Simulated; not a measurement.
**Rb2FeF4: parallel and opposed starts**

Wanted: the moments of Rb2FeF4 and the energy of each order that was tried.

Main program and level: unnamed code; LDA with U = 2.7 eV on Fe d; plane-wave spin-polarised DFT, collinear, default PAW files, self-consistent single point.

## (1) The structure

It takes space group I4/mmm (No. 139, tetragonal). The conventional cell has a = 4.229 Å, b = 4.229 Å, c = 13.461 Å, α = 90.00°, β = 90.00°, γ = 90.00°. Nearest to Rb lie 9 F at 2.80 to 2.99 Å. Nearest to Fe lie 6 F at 2.00 to 2.11 Å. Nearest to F lie 1 Fe at 2.00 Å and 5 Rb at 2.80 to 2.99 Å. F has 2 Fe at 2.11 Å and 4 Rb at 2.87 Å nearest. Farther neighbours and most contacts between anions are not listed.

## (2) Order 1, typed as ferro +

The density is converged from the given moments; the state reached depends on that start.

All moments start parallel, the simplest order.

The input, input.yaml:

```yaml
crystal:
  lattice:
    - [-2.1143402, 2.1143402, 6.7304893]
    - [2.1143402, -2.1143402, 6.7304893]
    - [2.1143402, 2.1143402, -6.7304893]
  atoms:
    - { symbol: Rb, position: [0.35637456, 0.35637456, 0.0] }
    - { symbol: Rb, position: [0.64362544, 0.64362544, 0.0] }
    - { symbol: Fe, position: [0.0, 0.0, 0.0], spin: 4.0 }
    - { symbol: F, position: [0.14871872, 0.14871872, 0.0] }
    - { symbol: F, position: [0.85128128, 0.85128128, 0.0] }
    - { symbol: F, position: [0.5, 0.0, 0.5] }
    - { symbol: F, position: [0.0, 0.5, 0.5] }
magnetization:
  spin_polarized: true
kpoints:
  mp_grid: { grid: [8, 8, 8] }
hamiltonian:
  xc: lda
  hubbard:
    sites: [{ species: Fe, l: d, u_eff: 2.7 }]
    projectors: ortho-atomic
scf:
  occupations: { method: fermi_dirac, width: 0.1 }
checkpoint:
  write: ground.run
  compress: false
  write_wavefunctions: false
  write_every: 100000
```

On the command line:

```bash
$ dft run input.yaml --threads 4 --pin off --max-ram 8192MiB --backend cpu --events-out ev --progress --plain --runs-dir out
```

Numbers of over 12 decimals in the logs are rounded to 6 here.

Output:

```text
basis.fft_grid_basis auto: the FFT boxes are laid along the combinations [[1, 0, 1], [0, 1, 1], [0, 0, 1]] of the cell's own vectors, 4.229, 4.229 and 7.365 Å long. The dense box has 30×30×50 points. Along the cell's own vectors, as sized, it would have 50×50×50, 2.78 times as many. Of the 16 symmetry operations that the crystal satisfies within crystal.symmetry.tolerance (time reversal apart; of a slab, those that k [...]
Engine: dft, x86_64-unknown-linux-gnu
Pseudopotentials: kind: paw
Pseudopotential: Rb, paw, valence charge 9, recommended cutoff 420 eV (normal), Rb.paw
Pseudopotential: Fe, paw, valence charge 16, recommended cutoff 420 eV (normal), Fe.paw
Pseudopotential: F, paw, valence charge 7, recommended cutoff 420 eV (normal), F.paw
Functional definition: SPW92
  exchange = slater_x
  correlation = pw_c
Crystal: 7 atoms, lattice volume = 120.353 Å³
Basis set: ecut = 420 eV, 2347 PW (Γ), FFT grids on a1+a3, a2+a3, a3
Bands: 40, of which v1, the nominal top of the filled ones, is band 31 counted from 1 (30 counted from 0)
Symmetry: 16 space group operations
Space group: I4/mmm (ITA 139), of the structure as read, at distance tolerance 4.9e-5 Å
Magnetic group: BNS 139.531 (UNI 1191), of the structure as read, at distance tolerance 4.9e-5 Å
k-points: 59 of 512
Non-local potential: Rb, projectors of the file, l = 0: 3, l = 1: 2, l = 2: 2
Non-local potential: Fe, projectors of the file, l = 0: 3, l = 1: 2, l = 2: 3, l = 3: 1
Non-local potential: F, projectors of the file, l = 0: 2, l = 1: 2, l = 2: 1
PAW form: soft (Blöchl's): semilocal exchange-correlation on the pseudo side does not see the compensation charge
PAW frozen core: Rb, regenerated for the run's functional, and the local potential with it (the file was generated under x = pbe(κ = 0.804, μ = 0.219515), c = pbe(β = 0.066725))
PAW frozen core: Fe, regenerated for the run's functional, and the local potential with it (the file was generated under x = pbe(κ = 0.804, μ = 0.219515), c = pbe(β = 0.066725))
PAW frozen core: F, regenerated for the run's functional, and the local potential with it (the file was generated under x = pbe(κ = 0.804, μ = 0.219515), c = pbe(β = 0.066725))
PAW one-centre angular grid: Rb, 110 points (default); XC on 64 Gauss nodes
PAW one-centre angular grid: Fe, 590 points (default); XC on 64 Gauss nodes
PAW one-centre angular grid: F, 110 points (default); XC on 64 Gauss nodes
Initial density: superposition of atomic densities (chi_scale 0.1, normalization cell, long waves kept (reshape's long-wave potential 0.15 eV rms))
Starting moments: Σ|m| = 4 μB on 1 of 7 sites
Initial wavefunctions: pseudopotential atomic-orbital guess
Functional: x = slater, c = lda
SCF iter   1: F=—  HF=-13960.743802 eV  |F-HF|=—  |Δ(HF+E_count)|=         —  Δρ=3.20e-1 (↑1.38e-1 ↓3.20e-1)  dr2=2.11e2  dr2_m=1.58e1  M=1.033 μB ∫|m|=1.061 μB  β_m=0.30  ethr=3.10e-3  ⟨swp⟩=8.1  Hψ=20881  notcnv=0  defer=3
preconditioner: auto → Kerker (q_TF=auto, 2.443 Å⁻¹)  [metal: Δε(μ)=0.004 eV  Ē_g=12.729 eV  σ=0.100 eV  W_gap=0.01  n_scr=32 (ndim 8)  ℏωp=23.9 eV  f_vac=0.041  D(μ)=10.30/eV (n_scr^D=120)]
spin=Collinear: Kerker preconditioning applied to the charge; magnetization (m = ρ↑ − ρ↓) channel mixes plain (no charge-response kernel on spin).
SCF iter   2: F=—  HF=-13944.157031 eV  |F-HF|=—  |Δ(HF+E_count)|=    1.66e1  Δρ=1.25e-1 (↑4.63e-2 ↓1.25e-1)  dr2=2.57e1  dr2_m=3.13e0  M=4.848 μB ∫|m|=4.855 μB  β_m=1.00  ethr=3.10e-3  ⟨swp⟩=4.5  Hψ=15571  notcnv=0  defer=273
SCF iter   3: F=—  HF=-13940.382124 eV  |F-HF|=—  |Δ(HF+E_count)|=    3.77e0  Δρ=3.44e-2 (↑3.44e-2 ↓2.34e-2)  dr2=3.09e0  dr2_m=2.56e-1  M=4.142 μB ∫|m|=4.146 μB  β_m=0.30  ethr=3.10e-3  ⟨swp⟩=4.3  Hψ=11902  notcnv=0  defer=2
SCF iter   4: F=—  HF=-13940.630012 eV  |F-HF|=—  |Δ(HF+E_count)|=   2.48e-1  Δρ=2.11e-2 (↑1.42e-2 ↓2.11e-2)  dr2=1.04e0  dr2_m=2.14e-1  M=4.001 μB ∫|m|=4.009 μB  β_m=0.30  ethr=3.10e-3  ⟨swp⟩=3.0  Hψ=10819  notcnv=0  defer=83
SCF iter   5: F=—  HF=-13940.786667 eV  |F-HF|=—  |Δ(HF+E_count)|=   1.57e-1  Δρ=1.65e-2 (↑1.01e-2 ↓1.65e-2)  dr2=2.94e-1  dr2_m=1.29e-1  M=4.000 μB ∫|m|=4.009 μB  β_m=1.00  ethr=1.68e-3  ⟨swp⟩=3.1  Hψ=9583  notcnv=0  defer=191
SCF iter   6: F=—  HF=-13940.953424 eV  |F-HF|=—  |Δ(HF+E_count)|=   1.67e-1  Δρ=1.02e-2 (↑3.93e-3 ↓1.02e-2)  dr2=1.17e-1  dr2_m=2.34e-2  M=4.001 μB ∫|m|=4.016 μB  β_m=1.00  ethr=4.75e-4  ⟨swp⟩=3.0  Hψ=9744  notcnv=0  defer=204
SCF iter   7: F=—  HF=-13941.123639 eV  |F-HF|=—  |Δ(HF+E_count)|=   1.70e-1  Δρ=6.49e-3 (↑3.45e-3 ↓6.49e-3)  dr2=6.88e-2  dr2_m=4.75e-3  M=4.000 μB ∫|m|=4.016 μB  β_m=1.00  ethr=1.89e-4  ⟨swp⟩=2.1  Hψ=6297  notcnv=0  defer=200
SCF iter   8: F=—  HF=-13941.246105 eV  |F-HF|=—  |Δ(HF+E_count)|=   1.22e-1  Δρ=1.51e-3 (↑1.51e-3 ↓1.12e-3)  dr2=6.09e-3  dr2_m=4.78e-4  M=4.000 μB ∫|m|=4.014 μB  β_m=0.30  ethr=1.11e-4  ⟨swp⟩=2.1  Hψ=9024  notcnv=0  defer=201
Mixer restart at iter 8: flushing history
spin-set hold released at iteration 8 (site moments contracting): the magnetisation degrees of freedom join the quasi-Newton model from the next iteration; the mixer history was flushed
SCF iter   9: F=—  HF=-13941.324150 eV  |F-HF|=—  |Δ(HF+E_count)|=   7.80e-2  Δρ=1.26e-3 (↑1.26e-3 ↓9.55e-4)  dr2=4.56e-3  dr2_m=4.38e-4  M=4.000 μB ∫|m|=4.014 μB  β_m=0.65  ethr=9.82e-6  ⟨swp⟩=1.5  Hψ=5576  notcnv=0  defer=216
[...]
SCF iter  16: F=—  HF=-13941.403568 eV  |F-HF|=—  |Δ(HF+E_count)|=   1.93e-6  Δρ=1.05e-5 (↑9.02e-6 ↓1.05e-5)  dr2=9.58e-7  dr2_m=5.98e-9  M=4.000 μB ∫|m|=4.012 μB  β_m=0.95  ethr=1.08e-8  ⟨swp⟩=2.0  Hψ=6848  notcnv=0  defer=218
SCF iter  17: F=—  HF=-13941.403568 eV  |F-HF|=—  |Δ(HF+E_count)|=   2.71e-7  Δρ=7.60e-6 (↑7.34e-6 ↓7.60e-6)  dr2=1.64e-7  dr2_m=3.76e-10  M=4.000 μB ∫|m|=4.012 μB  β_m=0.90  ethr=1.55e-9  ⟨swp⟩=2.0  Hψ=6849  notcnv=0  defer=218
iter 18 met the thresholds in force, and the SCF goes on: an eigenvalue changes by 0.63 meV, over its tolerance of 0.50 meV (output.eigenvalues, Limitations)
SCF iter  18: F=-13941.403568 eV  HF=-13941.403568 eV  |F-HF|=4.70e-8  |Δ(HF+E_count)|=   2.11e-8  Δρ=4.40e-6 (↑4.40e-6 ↓4.39e-6)  dr2=6.47e-8  dr2_m=8.16e-11  M=4.000 μB ∫|m|=4.012 μB  β_m=0.83  ethr=1.61e-10  ⟨swp⟩=3.0  Hψ=10198  notcnv=0
SCF iter  19: F=-13941.403568 eV  HF=-13941.403568 eV  |F-HF|=4.05e-9  |Δ(HF+E_count)|=   1.13e-8  Δρ=1.17e-6 (↑1.17e-6 ↓1.09e-6)  dr2=6.69e-9  dr2_m=3.27e-11  M=4.000 μB ∫|m|=4.012 μB  ethr=1.04e-10  ⟨swp⟩=1.0  Hψ=11130  notcnv=0
SCF 1 converged in 19 iterations: F = -13941.403568 eV  dr2 = 6.69e-9
  greatest PAW one-centre occupation: 1.006 electrons in one spin orbital (limit 2), on the Fe atom at site 2 (counted from 0), in its partial waves of l = 1
Symmetry: 4 space group operations
k-points: 150 of 512
Initial density: read from a saved state, or passed on in memory by an earlier SCF of this step, an earlier step, the calling program or the single point that the run made first
Starting moments: Σ|m| = 4 μB on 1 of 7 sites; this step starts from the density that it was given
Initial wavefunctions: those read from a saved state, or passed on in memory by an earlier step or the calling program
iter 1 solved again at ethr=1.08e-11 eV; its pass at ethr=1.61e-6 eV (dr2=6.69e-9 eV) is discarded
SCF iter   1: F=—  HF=-13941.403568 eV  |F-HF|=—  |Δ(HF+E_count)|=         —  Δρ=1.18e-6 (↑1.18e-6 ↓1.09e-6)  dr2=6.67e-9  dr2_m=3.24e-11  M=4.000 μB ∫|m|=4.012 μB  ethr=1.08e-11  ⟨swp⟩=1.0  Hψ=57439  notcnv=0
preconditioner: auto → Resta (q_TF=auto, 2.443 Å⁻¹)  ε∞=3.8  [insulator: Δε(μ)=1.742 eV  Ē_g=14.179 eV  σ=0.100 eV  W_gap=1.00  n_scr=32 (ndim 8)  ℏωp=23.9 eV  f_vac=0.118  D(μ)=0.00/eV (n_scr^D=0)  ε∞_Penn≈3.8]
spin=Collinear: Resta preconditioning applied to the charge; magnetization (m = ρ↑ − ρ↓) channel mixes plain (no charge-response kernel on spin).
SCF iter   2: F=—  HF=-13941.401912 eV  |F-HF|=—  |Δ(HF+E_count)|=   1.66e-3  Δρ=1.04e-3 (↑5.36e-4 ↓1.04e-3)  dr2=9.12e-4  dr2_m=8.24e-5  M=4.000 μB ∫|m|=4.012 μB  ethr=1.61e-6  ⟨swp⟩=1.0  Hψ=53732  notcnv=0
SCF iter   3: F=—  HF=-13941.403100 eV  |F-HF|=—  |Δ(HF+E_count)|=   1.19e-3  Δρ=1.53e-4 (↑6.28e-5 ↓1.53e-4)  dr2=1.10e-5  dr2_m=1.04e-5  M=4.000 μB ∫|m|=4.012 μB  ethr=1.61e-6  ⟨swp⟩=1.0  Hψ=28332  notcnv=0
SCF iter   4: F=—  HF=-13941.403568 eV  |F-HF|=—  |Δ(HF+E_count)|=   4.67e-4  Δρ=4.56e-6 (↑3.79e-6 ↓4.56e-6)  dr2=5.62e-8  dr2_m=3.62e-9  M=4.000 μB ∫|m|=4.012 μB  ethr=1.61e-10  ⟨swp⟩=2.0  Hψ=34287  notcnv=0
an SCF along what the orbitals of the run's state read of its open shells (or to have them read: on a GPU, or by another smearing), with 12 of the crystal's symmetry operations given up (150 k-points in place of 59), reached no lower state that the run goes on to. This is no proof of a minimum
SCF converged after 19 iterations
an eigenvalue changed by more than its tolerance at an iteration that met the thresholds in force, so the SCF went on 1 time: the last check found none over its tolerance
Magnetization: 4.0000 μB (33.0000 up, 29.0000 down)
Absolute magnetization: 4.0121 μB (∫|ρ↑−ρ↓|, with the PAW one-centre terms)
Spin contamination: 0.0048 ħ² per cell (⟨S²⟩ above its minimum at these occupations)
Per-site moments (μB) at R_I (Å): [(0.000347414, 1.153041), (0.000347414, 1.153041), (3.371280, 0.825784), (0.051739, 0.825784), (0.051739, 0.825784), (0.057054, 0.872165), (0.057054, 0.872165)]
Free energy (F): -13941.403568 eV
Harris-Foulkes:  -13941.403568 eV  (|F-HF|=4.05e-9)
Internal energy: -13941.403505 eV  (E = F + TS)
E sigma→0 (E₀):  -13941.403536 eV
Entropy (-TS):   -0.000063 eV (-0.009 meV/atom)
Fermi energy:    7.189522 eV
--- Per-component energies (eV) ---
  E_band       = -653.559056
  E_kinetic    = 1545.614462
  E_local      = -7765.042628  (includes V_loc(G=0)·N_el)
  E_nonlocal   = 895.086981
  E_hartree    = 3077.687903
  E_xc         = -683.735146
  E_vxc        = -823.670454  (∫ρ·V_xc dr)
  E_hubbard    = 0.415016  (on-site DFT+U / exact-exchange correction)
  E_vhub       = -7.671811  (the Hubbard potential's part of the band-sum identity)
  E_paw        = -7107.890723  (= ΣΔE_a)
  E_vpaw       = -653.259100  (= ΣTr[D̂ρ^β])
  E_aug_tail   = 0.008890  (compensation charges beyond the density's cutoff)
  E_ewald      = -3904.945321
  E_core_change = 1.397061  (= ΣΔE_core)
  E_smearing   = -0.000063  (= −TS)
  E_closure    = 0.000000  (closes the sum)
  Σ components = -13941.403568   (vs F -13941.403568, Δ=0.00e0)
Occupation matrices written to <dir>
```

It took 51 s on 4 threads of INTEL XEON PLATINUM 8581C at 2.10GHz (Emerald Rapids), shared host; peak memory 3.3 GiB; 3.2 min of CPU time.

Site moment by atom:

| atom | site moment (μB) |
| --- | --- |
| Rb1 | 0.00 |
| Rb2 | 0.00 |
| Fe3 | 3.37 |
| F4 | 0.05 |
| F5 | 0.05 |
| F6 | 0.06 |
| F7 | 0.06 |

The run ends ferromagnetic, with moments up to 3.37 μB.

## (3) Start 2: antiferro q=(0,0,1/2) +−

Wavevectors q are in fractions of the reciprocal vectors of the first cell as typed.

Now an order with opposed moments, at the same cutoff and smearing.

The shells start from the occupation matrices of the lowest run so far, in the hope that the orders share one orbital state.

The cell is doubled to 14 atoms to hold this order.

The input, input.yaml:

```yaml
crystal:
  lattice:
    - [-2.1143402, 2.1143402, 6.7304893]
    - [2.1143402, -2.1143402, 6.7304893]
    - [4.2286804, 4.2286804, -13.4609786]
  atoms:
    - { symbol: Rb, position: [0.35637456, 0.35637456, 0.0] }
    - { symbol: Rb, position: [0.35637456, 0.35637456, 0.5] }
    - { symbol: Rb, position: [0.64362544, 0.64362544, 0.0] }
    - { symbol: Rb, position: [0.64362544, 0.64362544, 0.5] }
    - { symbol: Fe, position: [0.0, 0.0, 0.0], spin: 4.0 }
    - { symbol: Fe, position: [0.0, 0.0, 0.5], spin: -4.0 }
    - { symbol: F, position: [0.14871872, 0.14871872, 0.0] }
    - { symbol: F, position: [0.14871872, 0.14871872, 0.5] }
    - { symbol: F, position: [0.85128128, 0.85128128, 0.0] }
    - { symbol: F, position: [0.85128128, 0.85128128, 0.5] }
    - { symbol: F, position: [0.5, 0.0, 0.25] }
    - { symbol: F, position: [0.5, 0.0, 0.75] }
    - { symbol: F, position: [0.0, 0.5, 0.25] }
    - { symbol: F, position: [0.0, 0.5, 0.75] }
magnetization:
  spin_polarized: true
kpoints:
  mp_grid: { grid: [8, 8, 4] }
hamiltonian:
  xc: lda
  hubbard:
    occupation_matrices:
      a2_more:
        matrix:
          - [0.9951, 0.0, 0.0, 0.0, 0.0]
          - [0.0, 0.998, 0.0, 0.0, 0.0]
          - [0.0, 0.0, 0.998, 0.0, 0.0]
          - [0.0, 0.0, 0.0, 0.9968, 0.0]
          - [0.0, 0.0, 0.0, 0.0, 0.998]
      a2_less:
        matrix:
          - [0.1365, 0.0, 0.0, 0.0, 0.0]
          - [0.0, 0.0464, 0.0, 0.0, 0.0]
          - [0.0, 0.0, 0.0464, 0.0, 0.0]
          - [0.0, 0.0, 0.0, 0.0887, 0.0]
          - [0.0, 0.0, 0.0, 0.0, 0.9916]
    sites:
      - { site: 4, l: d, u_eff: 2.7, starting_ns: [{ spin: up, occupation_matrix: a2_more }, { spin: down, occupation_matrix: a2_less }] }
      - { site: 5, l: d, u_eff: 2.7, starting_ns: [{ spin: up, occupation_matrix: a2_less }, { spin: down, occupation_matrix: a2_more }] }
    projectors: ortho-atomic
scf:
  occupations: { method: fermi_dirac, width: 0.1 }
  lower_state_search: "off"
checkpoint:
  write: ground.run
  compress: false
  write_wavefunctions: false
  write_every: 100000
```

Output:

```text
[...]
Crystal: 14 atoms, lattice volume = 240.706 Å³
Basis set: ecut = 420 eV, 4693 PW (Γ), FFT grids on a1+a2+a3, a2, −a1+a2
Bands: 80, of which v1, the nominal top of the filled ones, is band 62 counted from 1 (61 counted from 0)
Symmetry: 8 space group operations
[...]
k-points: 55 of 256
[...]
Starting moments: Σ|m| = 8 μB on 2 of 14 sites
Starting magnetic order: antiferromagnet; a translation exchanges its spin sublattices: spin-degenerate at every k-point
[...]
SCF iter   1: F=—  HF=-27921.340776 eV  |F-HF|=—  |Δ(HF+E_count)|=         —  Δρ=2.41e-1 (↑2.41e-1 ↓2.41e-1)  dr2=4.05e2  dr2_m=2.89e1  M=0.000 μB ∫|m|=1.821 μB  β_m=0.30  ethr=3.10e-3  ⟨swp⟩=6.0  Hψ=17089  notcnv=0  defer=319
[...]
SCF iter  17: F=-27882.898751 eV  HF=-27882.898751 eV  |F-HF|=3.08e-8  |Δ(HF+E_count)|=   2.61e-7  Δρ=2.43e-6 (↑2.43e-6 ↓2.43e-6)  dr2=5.87e-8  dr2_m=3.41e-10  M=0.000 μB ∫|m|=7.781 μB  ethr=8.06e-11  ⟨swp⟩=12.1  Hψ=23074  notcnv=0
SCF 1 converged in 17 iterations: F = -27882.898751 eV  dr2 = 5.87e-8
[...]
SCF converged after 17 iterations
Magnetization: 0.0000 μB (62.0000 up, 62.0000 down)
Absolute magnetization: 7.7823 μB (∫|ρ↑−ρ↓|, with the PAW one-centre terms)
[...]
Per-site moments (μB) at R_I (Å): [(0.000627491, 1.153041), (-0.000627491, 1.153041), (0.000627491, 1.153041), (-0.000627491, 1.153041), (3.346550, 0.825784), (-3.346550, 0.825784), (0.049026, 0.825784), (-0.049026, 0.825784), (0.049026, 0.825784), (-0.049026, 0.825784), (-2.5732392292760456e-16, 0.872165), (2.5976707167923526e-16, 0.872165), (1.4952317803736468e-16, 0.872165), (-1.4052996545463917e-16, 0.872165)]
Free energy (F): -27882.898751 eV
[...]
Internal energy: -27882.898695 eV  (E = F + TS)
E sigma→0 (E₀):  -27882.898723 eV
Entropy (-TS):   -0.000056 eV (-0.004 meV/atom)
Fermi energy:    7.163186 eV
[...]
--- Specified on-site occupations, and those of the state reported ---
  electrons in the specified blocks: 12.5910 specified, 12.6205 found
  site 4 (l=d) ↓: largest change of an orbital's occupation 0.0119; electrons 1.3096 specified, 1.3273 found; spectral distance 0.0133
  site 5 (l=d) ↑: largest change of an orbital's occupation 0.0119; electrons 1.3096 specified, 1.3273 found; spectral distance 0.0133
[...]
Occupation matrices written to <dir>
```

Elapsed: 19 s, on 4 threads; peak memory 1.9 GiB.

Site moment by atom:

```
atom  site moment (μB)
 Rb1              0.00
 Rb2              0.00
 Rb3              0.00
 Rb4              0.00
 Fe5              3.35
 Fe6             -3.35
  F7              0.05
  F8             -0.05
  F9              0.05
 F10             -0.05
 F11              0.00
 F12              0.00
 F13              0.00
 F14              0.00
```

The run ends antiferromagnetic, with moments up to 3.35 μB, 6.54 meV an atom below the first run in free energy.

(Part 1 of 2 ends here.)

[Logs and program files are shortened in this print: banners, set-up blocks, solver, clock and traceback lines can be left out without a mark of their own.]

[Logs are printed without paths, hosts, clocks, repeated set-up lines and the standing remarks that a program may print on its own settings, such as how far it seeks lower states.]

[Hosts, paths, dates, database ids (printed as entryN), source tags and the programs' standing remarks are cut or masked in the printed files.]

[Where a cell is said to come from a database of computed structures, the database is the Materials Project.]
